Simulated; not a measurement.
**C_Si in SiO2 (P3_121), charge 0**

One charge state (0) of a substitutional impurity in SiO2 (P3_121), run in a cell of 72 host atoms with 1 Si taken out and 1 C put in.

Method: plane-wave PAW DFT, r2SCAN; relaxation and single points of a defect supercell.

### Step 1. The structure

The cell holds 72 atoms: 23 Si, 48 O and 1 C. Its edges and angles: a = 9.842 Å, b = 9.842 Å, c = 10.833 Å, α = 90.0°, β = 90.0°, γ = 120.0°. It derives from SiO2 (space group P3_121). Nearest the centre at fractional (0.266, 0.266, 0.500): C10 at 0.00 Å, O9 at 1.61 Å, O14 at 1.61 Å, O16 at 1.62 Å, O4 at 1.62 Å, Si30 at 3.06 Å, Si38 at 3.06 Å, Si12 at 3.06 Å.

Coordinates:

```xyz
72
Lattice="9.8422 0.0000 0.0000 -4.9211 8.5236 0.0000 0.0000 0.0000 10.8331" Properties=species:S:1:pos:R:3 pbc="T T T"
Si    1.3066    2.2631    0.0000
Si   -1.1539    1.9987    3.6110
Si    2.3079    0.0000    1.8055
O     0.3072    1.7610    4.2497
O     0.7818    3.6474    0.6387
O    -1.0891    3.1152    2.4442
O     1.3715    1.1466    1.1668
O     3.2424    0.6144    2.9723
O     2.7678    2.5008    4.7778
C     1.3066    2.2631    5.4165
Si   -1.1539    1.9987    9.0276
Si    2.3079    0.0000    7.2220
O     0.3072    1.7610    9.6663
O     0.7818    3.6474    6.0552
O    -1.0891    3.1152    7.8608
O     1.3715    1.1466    6.5833
O     3.2424    0.6144    8.3889
O     2.7678    2.5008   10.1944
Si   -1.1539    6.5249    0.0000
Si   -3.6145    6.2605    3.6110
Si   -0.1527    4.2618    1.8055
O    -2.1533    6.0228    4.2497
O    -1.6787    7.9092    0.6387
O    -3.5496    7.3770    2.4442
O    -1.0891    5.4084    1.1668
O     0.7818    4.8762    2.9723
O     0.3072    6.7626    4.7778
Si   -1.1539    6.5249    5.4165
Si   -3.6145    6.2605    9.0276
Si   -0.1527    4.2618    7.2220
O    -2.1533    6.0228    9.6663
O    -1.6787    7.9092    6.0552
O    -3.5496    7.3770    7.8608
O    -1.0891    5.4084    6.5833
O     0.7818    4.8762    8.3889
O     0.3072    6.7626   10.1944
Si    6.2277    2.2631    0.0000
Si    3.7672    1.9987    3.6110
Si    7.2290    0.0000    1.8055
O     5.2283    1.7610    4.2497
O     5.7029    3.6474    0.6387
O     3.8320    3.1152    2.4442
O     6.2926    1.1466    1.1668
O     8.1635    0.6144    2.9723
O     7.6889    2.5008    4.7778
Si    6.2277    2.2631    5.4165
Si    3.7672    1.9987    9.0276
Si    7.2290    0.0000    7.2220
O     5.2283    1.7610    9.6663
O     5.7029    3.6474    6.0552
O     3.8320    3.1152    7.8608
O     6.2926    1.1466    6.5833
O     8.1635    0.6144    8.3889
O     7.6889    2.5008   10.1944
Si    3.7672    6.5249    0.0000
Si    1.3066    6.2605    3.6110
Si    4.7684    4.2618    1.8055
O     2.7678    6.0228    4.2497
O     3.2424    7.9092    0.6387
O     1.3715    7.3770    2.4442
O     3.8320    5.4084    1.1668
O     5.7029    4.8762    2.9723
O     5.2283    6.7626    4.7778
Si    3.7672    6.5249    5.4165
Si    1.3066    6.2605    9.0276
Si    4.7684    4.2618    7.2220
O     2.7678    6.0228    9.6663
O     3.2424    7.9092    6.0552
O     1.3715    7.3770    7.8608
O     3.8320    5.4084    6.5833
O     5.7029    4.8762    8.3889
O     5.2283    6.7626   10.1944
```

Screening for the image-charge correction: ε∞ = (2.49, 2.49, 2.52), ε0 = (4.64, 4.64, 4.86), computed on the host (DFPT, PBEsol, on the r2SCAN cell), and a cell off the functional's own equilibrium shifts the ionic part.

The cell's shortest repeat is 9.8 Å.

### Step 2. Relaxation, r2SCAN

Random displacements of about 0.05 Å break the site symmetry at the start, so that the relaxation can reach a distorted minimum if there is one. Forces are taken at one point at (¼, ¼, ¼).

File q0.relax/input.yaml:

```yaml
crystal:
  lattice:
    - [4.92110207, 0.0, 0.0]
    - [-2.46055103, 4.2617994, 0.0]
    - [0.0, 0.0, 5.41653476]
  atoms:
    - { symbol: Si, position: [0.53102872, 0.53102872, 0.0] }
    - { symbol: Si, position: [0.0, 0.46897128, 0.66666667] }
    - { symbol: Si, position: [0.46897128, 0.0, 0.33333333] }
    - { symbol: O, position: [0.26903805, 0.413213, 0.78458424] }
    - { symbol: O, position: [0.586787, 0.85582505, 0.11791757] }
    - { symbol: O, position: [0.14417495, 0.73096195, 0.4512509] }
    - { symbol: O, position: [0.413213, 0.26903805, 0.21541576] }
    - { symbol: O, position: [0.73096195, 0.14417495, 0.5487491] }
    - { symbol: O, position: [0.85582505, 0.586787, 0.88208243] }
  supercell: [2, 2, 2]
  defects: [{ substitution: { at: 9, symbol: C } }]
basis:
  ecutwfc: 500
  xc_grid: 2
hamiltonian:
  xc: r2scan
  pseudopotentials: { kind: paw, paw: { folder: soft_1 } }
kpoints:
  mp_grid: { grid: [1, 1, 1], shift: [0.25, 0.25, 0.25] }
scf:
  occupations: { method: fixed }
  max_iter: 100
output:
  forces: true
  charged_corrections: { epsilon: [2.49, 2.49, 2.52], static_epsilon: [4.64, 4.64, 4.86] }
relax:
  f_tol: 0.02
  max_steps: 80
  random_displacement: { amplitude: 0.05, seed: 7418 }
checkpoint:
  write: "../q0.relax.run"
  compress: false
  write_wavefunctions: true
  write_every: 100000
```

Started as:

```console
> dft run input.yaml --threads 4 --pin off --max-ram 7536MiB --backend cpu --events-out ev --progress --plain --runs-dir out
```

Numbers of over 12 decimals in the logs are rounded to 6 here.

Log:

```text
[... repeated set-up lines and file paths are left out, and long positions are rounded to six places ...]
Engine: dft, aarch64-unknown-linux-gnu
Pseudopotentials: kind: paw
Pseudopotential: Si, paw, valence charge 4, recommended cutoff 500 eV (meta_gga), soft_1/Si.paw
Pseudopotential: O, paw, valence charge 6, recommended cutoff 500 eV (meta_gga), soft_1/O.paw
Pseudopotential: C, paw, valence charge 4, recommended cutoff 500 eV (meta_gga), soft_1/C.paw
Functional definition: r2SCAN
  parameter k0 = 0.174
  parameter k1 = 0.065
  parameter a1 = 4.9479
  exchange = r2scan_x(k0 = k0, k1 = k1, a1 = a1)
  correlation = r2scan_c
Crystal: 72 atoms, lattice volume = 908.797 Å³
Basis set: ecut = 500 eV, 23025 PW (Γ), exchange–correlation on 144×144×160 points (8 copies of the dense FFT grid, shifted against one another)
Bands: 264, of which v1, the nominal top of the filled ones, is band 192 counted from 1 (191 counted from 0)
Symmetry: 1 space group operations
k-points: 1
Non-local potential: Si, projectors of the file, l = 0: 2, l = 1: 2, l = 2: 1
Non-local potential: O, projectors of the file, l = 0: 2, l = 1: 2, l = 2: 1
Non-local potential: C, projectors of the file, l = 0: 2, l = 1: 2, l = 2: 1
PAW form: soft (Blöchl's): semilocal exchange-correlation on the pseudo side does not see the compensation charge
PAW frozen core: Si, regenerated for the run's functional (the file was generated under x = pbe(κ = 0.804, μ = 0.219515), c = pbe(β = 0.066725))
PAW frozen core: O, regenerated for the run's functional (the file was generated under x = pbe(κ = 0.804, μ = 0.219515), c = pbe(β = 0.066725))
PAW frozen core: C, regenerated for the run's functional (the file was generated under x = pbe(κ = 0.804, μ = 0.219515), c = pbe(β = 0.066725))
PAW one-centre angular grid: Si, 302 points (default); XC on 160 Gauss nodes
PAW one-centre angular grid: O, 302 points (default); XC on 160 Gauss nodes
PAW one-centre angular grid: C, 302 points (default); XC on 219 of its mesh's 2255 points in the sphere
Initial density: superposition of atomic densities (chi_scale 0.1, normalization cell, long waves kept (reshape's long-wave potential 0.18 eV rms))
Initial wavefunctions: pseudopotential atomic-orbital guess
Functional: x = r2scan, c = r2scan; τ floored in thin density (d = 2e-4 eV/Å³)
SCF iter   1: F=—  HF=-42352.208073 eV  |F-HF|=—  |Δ(HF+E_count)|=         —  Δρ=1.31e-1  dr2=1.45e2  dr2_τ=1.62e1  ethr=3.10e-3  ⟨swp⟩=6.0  Hψ=863  notcnv=0  defer=70
preconditioner: auto → Resta (q_TF=auto, 2.363 Å⁻¹)  ε∞=2.6  [insulator: Δε(μ)=6.413 eV  Ē_g=19.114 eV  n_scr=212 (ndim 8)  ℏωp=24.1 eV  f_vac=0.007  ε∞_Penn≈2.6]
SCF iter   2: F=—  HF=-42318.364833 eV  |F-HF|=—  |Δ(HF+E_count)|=    3.38e1  Δρ=4.49e-2  dr2=8.78e0  dr2_τ=2.99e0  ethr=3.10e-3  ⟨swp⟩=4.0  Hψ=626  notcnv=0  defer=69
SCF iter   3: F=—  HF=-42321.236827 eV  |F-HF|=—  |Δ(HF+E_count)|=    2.87e0  Δρ=2.22e-2  dr2=2.38e0  dr2_τ=1.83e-1  ethr=2.29e-3  ⟨swp⟩=2.0  Hψ=276  notcnv=0  defer=68
SCF iter   4: F=—  HF=-42321.759719 eV  |F-HF|=—  |Δ(HF+E_count)|=   5.23e-1  Δρ=5.63e-3  dr2=2.29e-1  dr2_τ=3.36e-2  ethr=6.20e-4  ⟨swp⟩=3.0  Hψ=350  notcnv=0  defer=70
SCF iter   5: F=—  HF=-42321.719719 eV  |F-HF|=—  |Δ(HF+E_count)|=   4.00e-2  Δρ=1.30e-3  dr2=1.03e-2  dr2_τ=1.36e-3  ethr=5.96e-5  ⟨swp⟩=3.0  Hψ=358  notcnv=0  defer=70
SCF iter   6: F=—  HF=-42321.727028 eV  |F-HF|=—  |Δ(HF+E_count)|=   7.31e-3  Δρ=3.84e-4  dr2=1.15e-3  dr2_τ=1.44e-4  ethr=2.67e-6  ⟨swp⟩=3.0  Hψ=419  notcnv=0  defer=70
SCF iter   7: F=—  HF=-42321.728180 eV  |F-HF|=—  |Δ(HF+E_count)|=   1.15e-3  Δρ=1.49e-4  dr2=1.52e-4  dr2_τ=2.14e-5  ethr=2.99e-7  ⟨swp⟩=2.0  Hψ=391  notcnv=0  defer=70
SCF iter   8: F=—  HF=-42321.728210 eV  |F-HF|=—  |Δ(HF+E_count)|=   3.04e-5  Δρ=4.16e-5  dr2=1.17e-5  dr2_τ=1.72e-6  ethr=3.96e-8  ⟨swp⟩=2.0  Hψ=389  notcnv=0  defer=70
SCF iter   9: F=-42321.728219 eV  HF=-42321.728219 eV  |F-HF|=3.00e-7  |Δ(HF+E_count)|=   8.19e-6  Δρ=1.46e-5  dr2=1.55e-6  dr2_τ=2.00e-7  ethr=2.60e-9  ⟨swp⟩=4.0  Hψ=796  notcnv=0
SCF 1 converged in 9 iterations: F = -42321.728219 eV  dr2 = 1.55e-6
  greatest PAW one-centre occupation: 0.872 electrons in one spin orbital (limit 2), on the O atom at site 43 (counted from 0), in its partial waves of l = 0
relax step   1: F+E_penalty+E_count = -42321.72821881 eV  Δ(F+E_penalty+E_count) = +0.000e0 eV  max|allowed force component| = 5.241e0 eV/Å  Δτ_max = 0.0000 Å  (9 SCF iters, dr2 threshold 1.00e-5 eV, accepted)
[... the SCF cycles and remarks between the steps are left out from here to the last step ...]
relax step   2: F+E_penalty+E_count = -42325.90749291 eV  Δ(F+E_penalty+E_count) = -4.179e0 eV  max|allowed force component| = 3.054e0 eV/Å  Δτ_max = 0.1810 Å  (6 SCF iters, dr2 threshold 1.00e-4 eV, accepted)
relax step   3: F+E_penalty+E_count = -42327.73670444 eV  Δ(F+E_penalty+E_count) = -1.829e0 eV  max|allowed force component| = 5.972e-1 eV/Å  Δτ_max = 0.2000 Å  (6 SCF iters, dr2 threshold 1.00e-4 eV, accepted)
relax step   4: F+E_penalty+E_count = -42327.75951165 eV  Δ(F+E_penalty+E_count) = -2.281e-2 eV  max|allowed force component| = 6.812e-1 eV/Å  Δτ_max = 0.1626 Å  (6 SCF iters, dr2 threshold 2.23e-5 eV, accepted)
relax step   5: F+E_penalty+E_count = -42327.83848721 eV  Δ(F+E_penalty+E_count) = -7.898e-2 eV  max|allowed force component| = 6.531e-2 eV/Å  Δτ_max = 0.0772 Å  (6 SCF iters, dr2 threshold 2.90e-5 eV, accepted)
relax step   6: F+E_penalty+E_count = -42327.85644598 eV  Δ(F+E_penalty+E_count) = -1.796e-2 eV  max|allowed force component| = 4.514e-2 eV/Å  Δτ_max = 0.0807 Å  (9 SCF iters, accepted)
relax step   7: F+E_penalty+E_count = -42327.85803834 eV  Δ(F+E_penalty+E_count) = -1.592e-3 eV  max|allowed force component| = 2.892e-2 eV/Å  Δτ_max = 0.0194 Å  (8 SCF iters, accepted)
SCF iter   1: F=—  HF=-42327.856902 eV  |F-HF|=—  |Δ(HF+E_count)|=         —  Δρ=3.97e-4  dr2=1.01e-3  dr2_τ=1.31e-2  ethr=2.49e-6  ⟨swp⟩=5.0  Hψ=524  notcnv=0  defer=70
SCF iter   2: F=—  HF=-42327.857584 eV  |F-HF|=—  |Δ(HF+E_count)|=   6.82e-4  Δρ=2.40e-4  dr2=3.93e-4  dr2_τ=1.54e-5  ethr=2.63e-7  ⟨swp⟩=2.0  Hψ=455  notcnv=0  defer=70
SCF iter   3: F=—  HF=-42327.857511 eV  |F-HF|=—  |Δ(HF+E_count)|=   7.21e-5  Δρ=1.02e-4  dr2=6.17e-5  dr2_τ=9.79e-6  ethr=1.02e-7  ⟨swp⟩=2.0  Hψ=379  notcnv=0  defer=67
SCF iter   4: F=—  HF=-42327.858260 eV  |F-HF|=—  |Δ(HF+E_count)|=   7.49e-4  Δρ=4.22e-5  dr2=8.60e-6  dr2_τ=8.51e-7  ethr=1.61e-8  ⟨swp⟩=2.0  Hψ=322  notcnv=0  defer=66
SCF iter   5: F=—  HF=-42327.858261 eV  |F-HF|=—  |Δ(HF+E_count)|=   1.29e-6  Δρ=1.53e-5  dr2=1.88e-6  dr2_τ=2.45e-7  ethr=2.24e-9  ⟨swp⟩=2.0  Hψ=379  notcnv=0  defer=66
SCF iter   6: F=—  HF=-42327.858261 eV  |F-HF|=—  |Δ(HF+E_count)|=   3.83e-7  Δρ=5.25e-6  dr2=2.08e-7  dr2_τ=5.53e-9  ethr=4.89e-10  ⟨swp⟩=2.0  Hψ=322  notcnv=0  defer=66
SCF iter   7: F=-42327.858261 eV  HF=-42327.858261 eV  |F-HF|=9.32e-9  |Δ(HF+E_count)|=   7.22e-8  Δρ=1.47e-6  dr2=1.50e-8  dr2_τ=1.17e-9  ethr=2.60e-11  ⟨swp⟩=4.0  Hψ=803  notcnv=0
SCF 8 converged in 7 iterations: F = -42327.858261 eV  dr2 = 1.50e-8
relax step   8: F+E_penalty+E_count = -42327.85826085 eV  Δ(F+E_penalty+E_count) = -2.225e-4 eV  max|allowed force component| = 6.824e-3 eV/Å  Δτ_max = 0.0051 Å  (7 SCF iters, accepted)
NSCF: frozen V_eff on 1 k-points
the band table was solved once a step of the walk had ended and its energy, with any forces and stress, was formed, with the checks that follow a solve (1458 applications of the Hamiltonian). They found nothing against the state; [...]
iter 1 solved again at ethr=3.93e-12 eV; its pass at ethr=3.10e-3 eV (dr2=1.51e-8 eV) is discarded
SCF iter   1: F=—  HF=-42327.858261 eV  |F-HF|=—  |Δ(HF+E_count)|=         —  Δρ=1.47e-6  dr2=1.50e-8  dr2_τ=1.16e-9  ethr=3.93e-12  ⟨swp⟩=2.0  Hψ=919  notcnv=0
SCF iter   2: F=-42327.858261 eV  HF=-42327.858261 eV  |F-HF|=7.93e-10  |Δ(HF+E_count)|=   3.83e-9  Δρ=5.18e-7  dr2=2.28e-9  dr2_τ=1.87e-10  ethr=3.91e-12  ⟨swp⟩=3.0  Hψ=604  notcnv=0
SCF 9 converged in 2 iterations: F = -42327.858261 eV  dr2 = 2.28e-9
NSCF: frozen V_eff on 1 k-points
the band table was solved once a step of the walk had ended and its energy, with any forces and stress, was formed, with the checks that follow a solve (938 applications of the Hamiltonian). They found nothing against the state; [...]
SCF converged after 2 iterations
Free energy (F): -42327.858261 eV
Harris-Foulkes:  -42327.858261 eV  (|F-HF|=7.93e-10)
Internal energy: -42327.858261 eV  (E = F + TS)
E sigma→0 (E₀):  -42327.858261 eV
Fermi energy:    2.053021 eV
--- Per-component energies (eV) ---
  E_band       = -2003.240011
  E_kinetic    = 9430.935687
  E_local      = -23909.314131  (includes V_loc(G=0)·N_el)
  E_nonlocal   = 2990.878723
  E_hartree    = 8797.635503
  E_xc         = -4707.786415
  E_vxc        = -6225.906484  (∫ρ·V_xc dr)
  E_paw        = -19986.527276  (= ΣΔE_a)
  E_vpaw       = -2275.370177  (= ΣTr[D̂ρ^β])
  E_aug_tail   = 0.013503  (compensation charges beyond the density's cutoff)
  E_vtau       = 390.251706  (kinetic-family band-sum trace: ∫τ·v_τ [+ j·A + Jᵃ·Aᵃ] dr)
  E_ewald      = -14940.377945
  E_core_change = -3.315909  (= ΣΔE_core)
  E_smearing   = -0.000000  (= −TS)
  E_closure    = -0.000000  (closes the sum)
  Σ components = -42327.858261   (vs F -42327.858261, Δ=0.00e0)
--- Forces (eV/Å), atoms counted from 1 ---
  atom   1  Si    -0.00049786    -0.00030384    -0.00133175
  atom   2  Si    -0.00406120     0.00273588     0.00273755
  [... 1 atom left out ...]
  atom   4  O      0.00359755    -0.00032444     0.00251764
  [... 4 atoms left out ...]
  atom   9  O      0.00331510    -0.00082887    -0.00368989
  atom  10  C     -0.00064859    -0.00359534     0.00046991
  [... 1 atom left out ...]
  atom  12  Si     0.00376287    -0.00063195    -0.00059076
  [... 1 atom left out ...]
  atom  14  O     -0.00235051     0.00377291     0.00360542
  [... 1 atom left out ...]
  atom  16  O     -0.00122806     0.00192928    -0.00280036
  [... 13 atoms left out ...]
  atom  30  Si    -0.00168326    -0.00295370    -0.00637793
  [... 1 atom left out ...]
  atom  32  O     -0.00082318     0.00041494     0.00037431
  [... 5 atoms left out ...]
  atom  38  Si    -0.00173859    -0.00042508     0.00682546
  [... 34 atoms left out ...]
  max |Σ_I F_I| component: 1.30e-3 eV/Å
--- Band table (eV) ---
  k-point 0: bands = ["-20.4323", "-18.2326", "-18.1107", "-18.0877", [... 256 left out ...] "14.7786", "14.8455", "14.8837", "14.9772"]
--- Relaxed structure (8 steps of the walk, 8 accepted, 0 SCFs on fresh bases) ---
  F+E_penalty+E_count = -42327.85826085 eV   max|allowed force component| = 6.824e-3 eV/Å
  atoms:
    - { symbol: Si, position: [0.260045, 0.259530, -0.000445] }
    - { symbol: Si, position: [0.011782, 0.233445, 0.342712] }
    [... 1 atom left out ...]
    - { symbol: O, position: [0.146028, 0.202826, 0.405190] }
    [... 4 atoms left out ...]
    - { symbol: O, position: [0.400281, 0.281791, 0.454694] }
    - { symbol: C, position: [0.257219, 0.256685, 0.499556] }
    [... 1 atom left out ...]
    - { symbol: Si, position: [0.233989, 0.011281, 0.656425] }
    [... 1 atom left out ...]
    - { symbol: O, position: [0.282366, 0.399766, 0.544412] }
    [... 1 atom left out ...]
    - { symbol: O, position: [0.203362, 0.145514, 0.593928] }
    [... 13 atoms left out ...]
    - { symbol: Si, position: [0.236595, 0.482417, 0.655870] }
    [... 1 atom left out ...]
    - { symbol: O, position: [0.278172, 0.917225, 0.557236] }
    [... 5 atoms left out ...]
    - { symbol: Si, position: [0.482939, 0.236040, 0.343231] }
    [... 34 atoms left out ...]
```

The job ended after 2.1 min (4 threads of Arm Neoverse V2, shared host; peak memory 2.1 GiB).

Step by step:

```csv
step,energy less that of the first step (eV),largest force component (eV/Å)
1,0.0000,5.2407
2,-4.1793,3.0539
3,-6.0085,0.5972
4,-6.0313,0.6813
5,-6.1103,0.0653
6,-6.1282,0.0451
7,-6.1298,0.0289
8,-6.1300,0.0068
```

The atoms that moved most (Å, from the sites as typed, ahead of the random displacement, the mean shift of all atoms taken out):

```csv
atom,dx,dy,dz,length
O9,-0.220,-0.098,0.153,0.285
O14,0.025,-0.239,-0.153,0.285
O33,-0.099,0.207,0.034,0.232
O44,0.228,0.017,-0.034,0.231
O42,-0.170,0.054,0.138,0.225
O35,0.131,-0.120,-0.138,0.225
O34,0.153,-0.107,-0.115,0.219
O40,-0.169,0.079,0.115,0.219
```

The largest force component ends at 0.0068 eV/Å, within the tolerance of 0.02 eV/Å. The energy fell by 6.13 eV, counted from the randomly displaced start.

Neighbours of C10 at the end:

```csv
atom,distance (Å)
O9,1.390
O14,1.390
O16,1.394
O4,1.394
Si12,2.867
Si2,2.867
Si30,2.880
Si38,2.880
```

(Continued in part 2 of 2.)

[Logs are printed without paths, hosts, clocks, repeated set-up lines and the standing remarks that a program may print on its own settings, such as how far it seeks lower states.]

[Hosts, paths, dates, database ids (printed as entryN), source tags and the programs' standing remarks are cut or masked in the printed files.]

[A defect's name tells the site on which it was built; relaxed atoms can leave that site.]

[For some hosts the program warned that the k-mesh of the response run may be too coarse for force constants and the static dielectric constant; such warnings are not shown here.]
